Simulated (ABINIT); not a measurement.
# Quasiparticle gap of Li3OBr (Pm-3m) in ABINIT, part 2 of 3

Wanted: ground state, empty states, screening and self-energy for Li3OBr (Pm-3m).

ABINIT 10.8.3; LDA and many-body steps on it, plane waves. Known limits of the many-body steps: not at the basis limit; no spin-orbit coupling; coarse k mesh.

So far. Step 2 (Ground state): The gap is direct, at (0.500, 0.500, 0.000).

## 3. Bands along the symmetry lines

Level of this step: DFT, LDA, plane waves, norm-conserving pseudopotentials (ABINIT).

The cheap functional maps the bands first; the places of the edges decide which points the dearer methods must see.

run.abi

```
acell 3*1.0 Angstrom
rprim 
  3.948643000000 0.000000000000 0.000000000000
  0.000000000000 3.948643000000 0.000000000000
  0.000000000000 0.000000000000 3.948643000000
ntypat 3
znucl 3 35 8
natom 5
typat 1 1 1 2 3
xred 
  0.500000000000 0.000000000000 0.000000000000
  0.000000000000 0.000000000000 0.500000000000
  0.000000000000 0.500000000000 0.000000000000
  0.500000000000 0.500000000000 0.500000000000
  0.000000000000 0.000000000000 0.000000000000
pp_dirpath "pseudos"
pseudos "Li.upf, Br.upf, O.upf"
ecut 36
iscf -2
irdden 1
kptopt 0
nkpt 50
kpt 
  0.00000000 0.00000000 0.00000000
  0.00000000 0.06250000 0.00000000
  0.00000000 0.12500000 0.00000000
  0.00000000 0.18750000 0.00000000
  0.00000000 0.25000000 0.00000000
  0.00000000 0.31250000 0.00000000
  0.00000000 0.37500000 0.00000000
  0.00000000 0.43750000 0.00000000
  0.00000000 0.50000000 0.00000000
  0.06250000 0.50000000 0.00000000
  0.12500000 0.50000000 0.00000000
  0.18750000 0.50000000 0.00000000
  0.25000000 0.50000000 0.00000000
  0.31250000 0.50000000 0.00000000
  0.37500000 0.50000000 0.00000000
  0.43750000 0.50000000 0.00000000
  0.50000000 0.50000000 0.00000000
  0.43750000 0.43750000 0.00000000
  0.37500000 0.37500000 0.00000000
  0.31250000 0.31250000 0.00000000
  0.25000000 0.25000000 0.00000000
  0.18750000 0.18750000 0.00000000
  0.12500000 0.12500000 0.00000000
  0.06250000 0.06250000 0.00000000
  0.00000000 0.00000000 0.00000000
  0.06250000 0.06250000 0.06250000
  0.12500000 0.12500000 0.12500000
  0.18750000 0.18750000 0.18750000
  0.25000000 0.25000000 0.25000000
  0.31250000 0.31250000 0.31250000
  0.37500000 0.37500000 0.37500000
  0.43750000 0.43750000 0.43750000
  0.50000000 0.50000000 0.50000000
  0.43750000 0.50000000 0.43750000
  0.37500000 0.50000000 0.37500000
  0.31250000 0.50000000 0.31250000
  0.25000000 0.50000000 0.25000000
  0.18750000 0.50000000 0.18750000
  0.12500000 0.50000000 0.12500000
  0.06250000 0.50000000 0.06250000
  0.00000000 0.50000000 0.00000000
  0.50000000 0.50000000 0.50000000
  0.50000000 0.50000000 0.43750000
  0.50000000 0.50000000 0.37500000
  0.50000000 0.50000000 0.31250000
  0.50000000 0.50000000 0.25000000
  0.50000000 0.50000000 0.18750000
  0.50000000 0.50000000 0.12500000
  0.50000000 0.50000000 0.06250000
  0.50000000 0.50000000 0.00000000
istwfk *1
nband 18
nbdbuf 2
tolwfr 1e-08
nstep 40
prtwf 0
prtvol 0
indata_prefix "in"
outdata_prefix "out"
tmpdata_prefix "tmp"
```

The run is started by

```console
$ OMP_NUM_THREADS=1 mpirun -n 4 abinit run.abi > log
```

Numbers of over 12 decimals in the logs are rounded to 6 here.

Output:

```text
.Version 10.8.3 of ABINIT. v10.8.2 released Aug 2026.

 Symmetries : space group Pm -3 m (#221); Bravais cP (primitive cubic)
[... echo of the input left out ...]
== DATASET  1 ==================================================================
-   mpi_nproc: 4, omp_nthreads: 1 (-1 if OMP is not activated)

--- !DatasetInfo
iteration_state: {dtset: 1, }
dimensions: {natom: 5, nkpt: 50, mband: 18, nsppol: 1, nspinor: 1, nspden: 1, mpw: 4337, }
cutoff_energies: {ecut:  36.0, pawecutdg:  -1.0, }
electrons: {nelect:   2.20000000E+01, charge:   0.00000000E+00, occopt:   1.00000000E+00, tsmear:   1.00000000E-02, }

 Real(R)+Recip(G) space primitive vectors, cartesian coordinates (Bohr,Bohr^-1):
 R(1)=  7.4618538  0.0000000  0.0000000  G(1)=  0.1340150  0.0000000  0.0000000
 R(2)=  0.0000000  7.4618538  0.0000000  G(2)=  0.0000000  0.1340150  0.0000000
 R(3)=  0.0000000  0.0000000  7.4618538  G(3)=  0.0000000  0.0000000  0.1340150
 Unit cell volume ucvol=  4.1547052E+02 bohr^3
 Angles (23,13,12)=  9.00000000E+01  9.00000000E+01  9.00000000E+01 degrees

 getcut: wavevector=  0.0000  0.0000  0.0000  ngfft=  45  45  45
         ecut(hartree)=     36.000   => boxcut(ratio)=   2.18318

--- Pseudopotential description ------------------------------------------------
- Li Generated using ONCVPSP code by D. R. Hamann
-  3.00000   3.00000  180309                  znucl, zion, pspdat
12 -1012 1 -1 1944                            pspcod,pspxc,lmax,lloc,mmax
     nproj     2     2     0
  pspatm : epsatm=    2.61415252
         --- l  ekb(1:nproj) -->
             0   -4.854561   -1.448487
             1   -2.179236   -0.444438
 pspatm: atomic psp has been read  and splines computed

- Br Generated using ONCVPSP code by D. R. Hamann
- 35.00000   7.00000  180309                  znucl, zion, pspdat
12 -1012 2 -1 1084                            pspcod,pspxc,lmax,lloc,mmax
     nproj     2     2     2
  pspatm : epsatm=   10.24179696
         --- l  ekb(1:nproj) -->
             0    8.567727    0.916355
[...]
pspatm: atomic psp has been read  and splines computed

- O Generated using ONCVPSP code by D. R. Hamann
-  8.00000   6.00000  201201                  znucl, zion, pspdat
12 -1012 2 -1 926                             pspcod,pspxc,lmax,lloc,mmax
     nproj     2     2     1
  pspatm : epsatm=    6.27558587
         --- l  ekb(1:nproj) -->
[...]
2   -1.033686
 pspatm: atomic psp has been read  and splines computed

--------------------------------------------------------------------------------

================================================================================
 prteigrs : about to open file out_EIG
 Non-SCF case, kpt    1 (  0.00000  0.00000  0.00000), residuals and eigenvalues=
  6.46E-09  1.46E-09  5.29E-09  2.39E-09  9.08E-09  1.72E-09  2.63E-09  8.86E-09
[...]
Non-SCF case, kpt   49 (  0.50000  0.50000  0.06250), residuals and eigenvalues=
[...]
Non-SCF case, kpt   50 (  0.50000  0.50000  0.00000), residuals and eigenvalues=
[...]
-8.1644E-02  3.0757E-03  3.0166E-02  6.9058E-02  6.9058E-02  2.2534E-01
  2.8778E-01  3.3088E-01  3.3088E-01  4.6314E-01  4.6314E-01  5.7642E-01

--- !ResultsGS
iteration_state: {dtset: 1, }
comment   : Summary of ground state results
lattice_vectors:
- [  7.4618538,   0.0000000,   0.0000000, ]
- [  0.0000000,   7.4618538,   0.0000000, ]
- [  0.0000000,   0.0000000,   7.4618538, ]
lattice_lengths: [   7.46185,    7.46185,    7.46185, ]
lattice_angles: [ 90.000,  90.000,  90.000, ] # degrees, (23, 13, 12)
lattice_volume:   4.1547052E+02
convergence: {deltae:  0.000E+00, res2:  0.000E+00, residm:  9.992E-09, diffor:  0.000E+00, }
etotal    :  -5.38859351E+01
entropy   :   0.00000000E+00
fermie    :   6.90579911E-02
cartesian_stress_tensor: null
pressure_GPa: null
xred      :
- [  5.0000E-01,   0.0000E+00,   0.0000E+00, Li]
- [  0.0000E+00,   0.0000E+00,   5.0000E-01, Li]
- [  0.0000E+00,   5.0000E-01,   0.0000E+00, Li]
- [  5.0000E-01,   5.0000E-01,   5.0000E-01, Br]
- [  0.0000E+00,   0.0000E+00,   0.0000E+00,  O]
cartesian_forces: null
force_length_stats: {min: null, max: null, mean: null, }

 Integrated electronic density in atomic spheres:
 ------------------------------------------------
 Atom  Sphere_radius  Integrated_density
[...]
================================================================================

 ----iterations are completed or convergence reached----

 Mean square residual over all n,k,spin=   43.459E-10; max=  99.923E-10
 reduced coordinates (array xred) for    5 atoms
[...]
0.500000000000      0.500000000000      0.500000000000
       0.000000000000      0.000000000000      0.000000000000

 cartesian coordinates (angstrom) at end:
    1      1.974322     0.000000     0.000000
    2      0.000000     0.000000     1.974322
    3      0.000000     1.974322     0.000000
    4      1.974322     1.974322     1.974322
    5      0.000000     0.000000     0.000000
 length scales=  1.889726125908  1.889726125908  1.889726125908 bohr
              =  1.000000000000  1.000000000000  1.000000000000 angstroms
 prteigrs : about to open file out_EIG
 Eigenvalues (hartree) for nkpt=  50  k points:
 kpt#   1, nband= 18, wtk=  1.00000, kpt=  0.0000  0.0000  0.0000 (reduced coord)
[...]
kpt#   2, nband= 18, wtk=  1.00000, kpt=  0.0000  0.0625  0.0000 (reduced coord)
[...]
kpt#   3, nband= 18, wtk=  1.00000, kpt=  0.0000  0.1250  0.0000 (reduced coord)
[...]
kpt#  49, nband= 18, wtk=  1.00000, kpt=  0.5000  0.5000  0.0625 (reduced coord)
[...]
0.46190    0.58066
 kpt#  50, nband= 18, wtk=  1.00000, kpt=  0.5000  0.5000  0.0000 (reduced coord)
  -1.49721   -1.49719   -1.49719   -0.46992   -0.46137   -0.08164   -0.08164    0.00308
   0.03017    0.06906    0.06906    0.22534    0.28778    0.33088    0.33088    0.46314
   0.46314    0.57642

== END DATASET(S) ==============================================================
================================================================================

 -outvars: echo values of variables after computation  --------
            nband          18
             nkpt          50
          spgroup         221
 [... the other variables as echoed above ...]

 Calculation completed.
```

Run time: 17 s. Hardware: 4 MPI ranks of Arm Neoverse V2, shared host; peak memory 0.32 GiB.

Numbers from this step:

- gap: 4.253 eV
- k of the valence top: 0.5, 0.5, 0
- k of the conduction bottom: 0.5, 0.5, 0
- least direct gap: 4.253 eV

The gap is 4.253 eV, as in the run before at this level.

Electronic bands along the path, in eV, zero at the top of the highest filled band:

```csv
point,band 8,band 9,band 10,band 11,band 12,band 13,band 14,band 15
Γ,-2.96,-0.41,-0.41,-0.41,4.46,6.13,6.13,11.42
halfway,-2.64,-0.89,-0.72,-0.72,5.30,5.86,7.88,9.00
X,-2.10,-1.27,-1.27,-1.13,5.62,6.04,8.17,8.17
halfway,-1.95,-1.17,-0.63,-0.39,4.99,6.83,7.63,7.76
M,-1.80,-1.06,0.00,0.00,4.25,5.95,7.12,7.12
halfway,-2.37,-1.15,-0.87,-0.24,5.13,7.35,7.82,8.16
Γ,-2.96,-0.41,-0.41,-0.41,4.46,6.13,6.13,11.42
halfway,-3.03,-0.75,-0.62,-0.62,6.45,7.23,7.35,7.35
R,-3.69,-0.92,-0.92,-0.92,8.03,8.03,8.03,9.23
halfway,-3.01,-1.10,-0.50,-0.26,6.19,6.40,7.43,8.07
X,-2.10,-1.27,-1.27,-1.13,5.62,6.04,8.17,8.17
jump to R,-3.69,-0.92,-0.92,-0.92,8.03,8.03,8.03,9.23
halfway,-2.89,-0.99,-0.45,-0.45,6.52,6.68,7.43,7.43
M,-1.80,-1.06,0.00,0.00,4.25,5.95,7.12,7.12
```

## 4. Empty states on the mesh, 2×2×2 mesh, 55 bands

The sums over transitions need many empty states on a uniform mesh; this step solves for them.

run.abi

```
acell 3*1.0 Angstrom
rprim 
  3.948643000000 0.000000000000 0.000000000000
  0.000000000000 3.948643000000 0.000000000000
  0.000000000000 0.000000000000 3.948643000000
ntypat 3
znucl 3 35 8
natom 5
typat 1 1 1 2 3
xred 
  0.500000000000 0.000000000000 0.000000000000
  0.000000000000 0.000000000000 0.500000000000
  0.000000000000 0.500000000000 0.000000000000
  0.500000000000 0.500000000000 0.500000000000
  0.000000000000 0.000000000000 0.000000000000
pp_dirpath "pseudos"
pseudos "Li.upf, Br.upf, O.upf"
ecut 36
ngkpt 2 2 2
nshiftk 1
shiftk 0 0 0
kptopt 1
chksymbreak 0
iscf -2
irdden 1
istwfk *1
nband 55
nbdbuf 4
tolwfr 1e-09
nstep 60
prtvol 0
indata_prefix "in"
outdata_prefix "out"
tmpdata_prefix "tmp"
```

Output:

```text
.Version 10.8.3 of ABINIT. v10.8.2 released Aug 2026.

 Symmetries : space group Pm -3 m (#221); Bravais cP (primitive cubic)
[... echo of the input left out ...]
== DATASET  1 ==================================================================
-   mpi_nproc: 4, omp_nthreads: 1 (-1 if OMP is not activated)

--- !DatasetInfo
iteration_state: {dtset: 1, }
dimensions: {natom: 5, nkpt: 4, mband: 55, nsppol: 1, nspinor: 1, nspden: 1, mpw: 4337, }
cutoff_energies: {ecut:  36.0, pawecutdg:  -1.0, }
electrons: {nelect:   2.20000000E+01, charge:   0.00000000E+00, occopt:   1.00000000E+00, tsmear:   1.00000000E-02, }

 Real(R)+Recip(G) space primitive vectors, cartesian coordinates (Bohr,Bohr^-1):
 R(1)=  7.4618538  0.0000000  0.0000000  G(1)=  0.1340150  0.0000000  0.0000000
 R(2)=  0.0000000  7.4618538  0.0000000  G(2)=  0.0000000  0.1340150  0.0000000
 R(3)=  0.0000000  0.0000000  7.4618538  G(3)=  0.0000000  0.0000000  0.1340150
 Unit cell volume ucvol=  4.1547052E+02 bohr^3
 Angles (23,13,12)=  9.00000000E+01  9.00000000E+01  9.00000000E+01 degrees

 getcut: wavevector=  0.0000  0.0000  0.0000  ngfft=  45  45  45
         ecut(hartree)=     36.000   => boxcut(ratio)=   2.18318

--- Pseudopotential description ------------------------------------------------
- Li Generated using ONCVPSP code by D. R. Hamann
-  3.00000   3.00000  180309                  znucl, zion, pspdat
12 -1012 1 -1 1944                            pspcod,pspxc,lmax,lloc,mmax
     nproj     2     2     0
  pspatm : epsatm=    2.61415252
         --- l  ekb(1:nproj) -->
             0   -4.854561   -1.448487
             1   -2.179236   -0.444438
 pspatm: atomic psp has been read  and splines computed

- Br Generated using ONCVPSP code by D. R. Hamann
- 35.00000   7.00000  180309                  znucl, zion, pspdat
12 -1012 2 -1 1084                            pspcod,pspxc,lmax,lloc,mmax
     nproj     2     2     2
  pspatm : epsatm=   10.24179696
         --- l  ekb(1:nproj) -->
             0    8.567727    0.916355
[...]
pspatm: atomic psp has been read  and splines computed

- O Generated using ONCVPSP code by D. R. Hamann
-  8.00000   6.00000  201201                  znucl, zion, pspdat
12 -1012 2 -1 926                             pspcod,pspxc,lmax,lloc,mmax
     nproj     2     2     1
  pspatm : epsatm=    6.27558587
         --- l  ekb(1:nproj) -->
[...]
2   -1.033686
 pspatm: atomic psp has been read  and splines computed

--------------------------------------------------------------------------------

================================================================================
 prteigrs : about to open file out_EIG
 Non-SCF case, kpt    1 (  0.00000  0.00000  0.00000), residuals and eigenvalues=
  2.55E-10  1.46E-10  1.94E-10  7.34E-10  2.17E-10  9.16E-11  8.66E-11  7.83E-10
  2.64E-10  2.73E-10  6.85E-10  8.05E-11  3.00E-11  5.56E-10  7.27E-11  2.12E-10
  4.84E-10  6.75E-11  8.93E-10  8.86E-10  6.97E-11  1.79E-10  3.58E-10  2.52E-10
[...]
6.07E-10  6.43E-10  5.14E-10  9.49E-10  2.46E-07  1.19E-07  4.88E-07
 -1.4989E+00 -1.4964E+00 -1.4964E+00 -4.8496E-01 -4.4944E-01 -3.9808E-02
 -3.9808E-02 -3.9808E-02  5.3807E-02  5.3807E-02  5.3807E-02  2.3300E-01
  2.9443E-01  2.9443E-01  4.8856E-01  4.8856E-01  4.8856E-01  4.9867E-01
[...]
1.3720E+00  1.3877E+00  1.3877E+00  1.3877E+00  1.4084E+00  1.4084E+00
  1.4084E+00  1.4125E+00  1.5386E+00  1.5386E+00  1.5386E+00  1.5727E+00
  1.5727E+00
 prteigrs : prtvol=0 or 1, do not print more k-points.

--- !ResultsGS
iteration_state: {dtset: 1, }
comment   : Summary of ground state results
lattice_vectors:
- [  7.4618538,   0.0000000,   0.0000000, ]
- [  0.0000000,   7.4618538,   0.0000000, ]
- [  0.0000000,   0.0000000,   7.4618538, ]
lattice_lengths: [   7.46185,    7.46185,    7.46185, ]
lattice_angles: [ 90.000,  90.000,  90.000, ] # degrees, (23, 13, 12)
lattice_volume:   4.1547052E+02
convergence: {deltae:  0.000E+00, res2:  0.000E+00, residm:  9.842E-10, diffor:  0.000E+00, }
etotal    :  -5.38859351E+01
entropy   :   0.00000000E+00
fermie    :   6.90579911E-02
cartesian_stress_tensor: null
pressure_GPa: null
xred      :
- [  5.0000E-01,   0.0000E+00,   0.0000E+00, Li]
- [  0.0000E+00,   0.0000E+00,   5.0000E-01, Li]
- [  0.0000E+00,   5.0000E-01,   0.0000E+00, Li]
- [  5.0000E-01,   5.0000E-01,   5.0000E-01, Br]
- [  0.0000E+00,   0.0000E+00,   0.0000E+00,  O]
cartesian_forces: null
force_length_stats: {min: null, max: null, mean: null, }

 Integrated electronic density in atomic spheres:
 ------------------------------------------------
 Atom  Sphere_radius  Integrated_density
[...]
================================================================================

 ----iterations are completed or convergence reached----

 Mean square residual over all n,k,spin=   38.558E-11; max=  98.415E-11
 reduced coordinates (array xred) for    5 atoms
[...]
0.500000000000      0.500000000000      0.500000000000
       0.000000000000      0.000000000000      0.000000000000

 cartesian coordinates (angstrom) at end:
    1      1.974322     0.000000     0.000000
    2      0.000000     0.000000     1.974322
    3      0.000000     1.974322     0.000000
    4      1.974322     1.974322     1.974322
    5      0.000000     0.000000     0.000000
 length scales=  1.889726125908  1.889726125908  1.889726125908 bohr
              =  1.000000000000  1.000000000000  1.000000000000 angstroms
 prteigrs : about to open file out_EIG
 Eigenvalues (hartree) for nkpt=   4  k points:
 kpt#   1, nband= 55, wtk=  0.12500, kpt=  0.0000  0.0000  0.0000 (reduced coord)
[...]
0.91580    1.09176    1.09176    1.18301    1.18301    1.18301    1.35050    1.35050
   1.37205    1.37205    1.37205    1.38767    1.38767    1.38767    1.40835    1.40835
   1.40835    1.41254    1.53860    1.53860    1.53860    1.57267    1.57267
 prteigrs : prtvol=0 or 1, do not print more k-points.

== END DATASET(S) ==============================================================
================================================================================

 -outvars: echo values of variables after computation  --------
            nband          55
             nkpt           4
          spgroup         221
 [... the other variables as echoed above ...]

 Calculation completed.
```

The job ended after 9.1 s (4 MPI ranks; peak memory 0.29 GiB; 36 s of CPU time).

Numbers from this step:

| Property | Result |
| --- | --- |
| gap | 4.253 eV |
| k of the valence top | 0.5, 0.5, 0 |
| k of the conduction bottom | 0.5, 0.5, 0 |
| least direct gap | 4.253 eV |
| k points computed | 4 |
| lowest point of the top converged band, above the valence top | 38.16 eV |

On this mesh the gap is 4.253 eV.

## 5. Screening, 2×2×2 mesh, 51 bands, screening to 106.1 eV

The RPA dielectric matrix is built and inverted for each q.

This step: RPA screening on LDA, plane waves, norm-conserving pseudopotentials.

run.abi: that of step 4 with these lines changed.

```diff
@@ -23,10 +23,11 @@
 chksymbreak 0
-iscf -2
-irdden 1
 istwfk *1
-nband 55
-nbdbuf 4
-tolwfr 1e-09
-nstep 60
-prtvol 0
+occopt 1
+irdwfk 1
+optdriver 3
+nband 51
+ecuteps 3.9
+inclvkb 2
+awtr 1
+symchi 1
 indata_prefix "in"
```

Output:

```text
.Version 10.8.3 of ABINIT. v10.8.2 released Aug 2026.

 Symmetries : space group Pm -3 m (#221); Bravais cP (primitive cubic)
[... echo of the input left out ...]
== DATASET  1 ==================================================================
-   mpi_nproc: 4, omp_nthreads: 1 (-1 if OMP is not activated)

--- !DatasetInfo
iteration_state: {dtset: 1, }
dimensions: {natom: 5, nkpt: 4, mband: 51, nsppol: 1, nspinor: 1, nspden: 1, mpw: 4337, }
cutoff_energies: {ecut:  36.0, pawecutdg:  -1.0, }
electrons: {nelect:   2.20000000E+01, charge:   0.00000000E+00, occopt:   1.00000000E+00, tsmear:   1.00000000E-02, }

 SCREENING: Calculation of the susceptibility and dielectric matrices

 Based on a program developped by R.W. Godby, V. Olevano, G. Onida, and L. Reining.
 Incorporated in ABINIT by V. Olevano, G.-M. Rignanese, and M. Torrent.
.Using double precision arithmetic ; gwpc =  8

[... cell and pseudopotentials left out ...]
--------------------------------------------------------------------------------

 ==== K-mesh for the wavefunctions ====
 Number of points in the irreducible wedge :     4
[... list of points left out ...]
 Together with 48 symmetry operations and time-reversal symmetry
 yields     8 points in the full Brillouin Zone.

 ==== Q-mesh for the screening function ====
 Number of points in the irreducible wedge :     4
[... list of points left out ...]
 Together with 48 symmetry operations and time-reversal symmetry
 yields     8 points in the full Brillouin Zone.

 setmesh: FFT mesh size selected  =    27x   27x   27
          total number of points  =        19683

 vcoul_init : cutoff-mode = AUXILIARY_FUNCTION
 q-points for optical limit:   1
     1)      0.000010    0.000020    0.000030

- screening: taking advantage of time-reversal symmetry
- Maximum band index for partially occupied states nbvw = 11
- Remaining bands to be divided among processors   nbcw = 40
- Number of bands treated by each node ~10

 Number of electrons calculated from density =   22.0000; Expected =   22.0000
 average of density, n =  0.052952
 r_s =    1.6520
 omega_plasma =   22.1971 [eV]

 calculating chi0 at frequencies [eV] :
  1    0.000000E+00    0.000000E+00
  2    0.000000E+00    2.219713E+01

--------------------------------------------------------------------------------
  q-point number  1        q = ( 0.000000, 0.000000, 0.000000) [r.l.u.]
--------------------------------------------------------------------------------
[... chi0 elements left out ...]
 For q-point:  0.000010 0.000020 0.000030
  dielectric constant =   4.4842
  dielectric constant without local fields =   5.0338

  Average fulfillment of the sum rule on Im[epsilon] for q-point    1 :     49.18  [%]
[... wings left out ...]
  q-point number  2        q = ( 0.500000, 0.000000, 0.000000) [r.l.u.]
--------------------------------------------------------------------------------
[... chi0 elements left out ...]
  Average fulfillment of the sum rule on Im[epsilon] for q-point    2 :     59.77  [%]

 [... 2 further q-points ...]
```

Elapsed: 3.8 s, on 4 MPI ranks; peak memory 0.53 GiB; 15 s of CPU time.

This step gave:

```
ε∞ with local fields, on this mesh, along the program's q direction : 4.484
the same without local fields                                       : 5.034
plasma frequency                                                    : 22.20 eV
plane waves in the screening matrix                                 : 171
```

Local fields lower ε∞ by 11 %. On a Γ-centred mesh this coarse the value itself is usually too large, while a short band sum pulls it down.

(Continued in part 3 of 3.)

[Paths, hosts, dates, memory and timing lines, banners, echoed tables and standing remarks are left out of the program output.]

[Logs are printed without paths, hosts, clocks, repeated set-up lines and the standing remarks that a program may print on its own settings, such as how far it seeks lower states.]

[Runs of the session that timed out or met a known fault of the program may be left out.]

[Hosts, paths, dates, database ids (printed as entryN), source tags and the programs' standing remarks are cut or masked in the printed files.]

[G0W0 gaps are taken among the corrected bands and points alone; a level outside them can change the order at an edge.]

[Where the unnamed code stands beside ABINIT at settings called matched, ABINIT's density can come from a denser mesh and the files from another edition; pairs whose starting gaps differed by over 0.03 eV were left out, so agreement reads better than it is.]
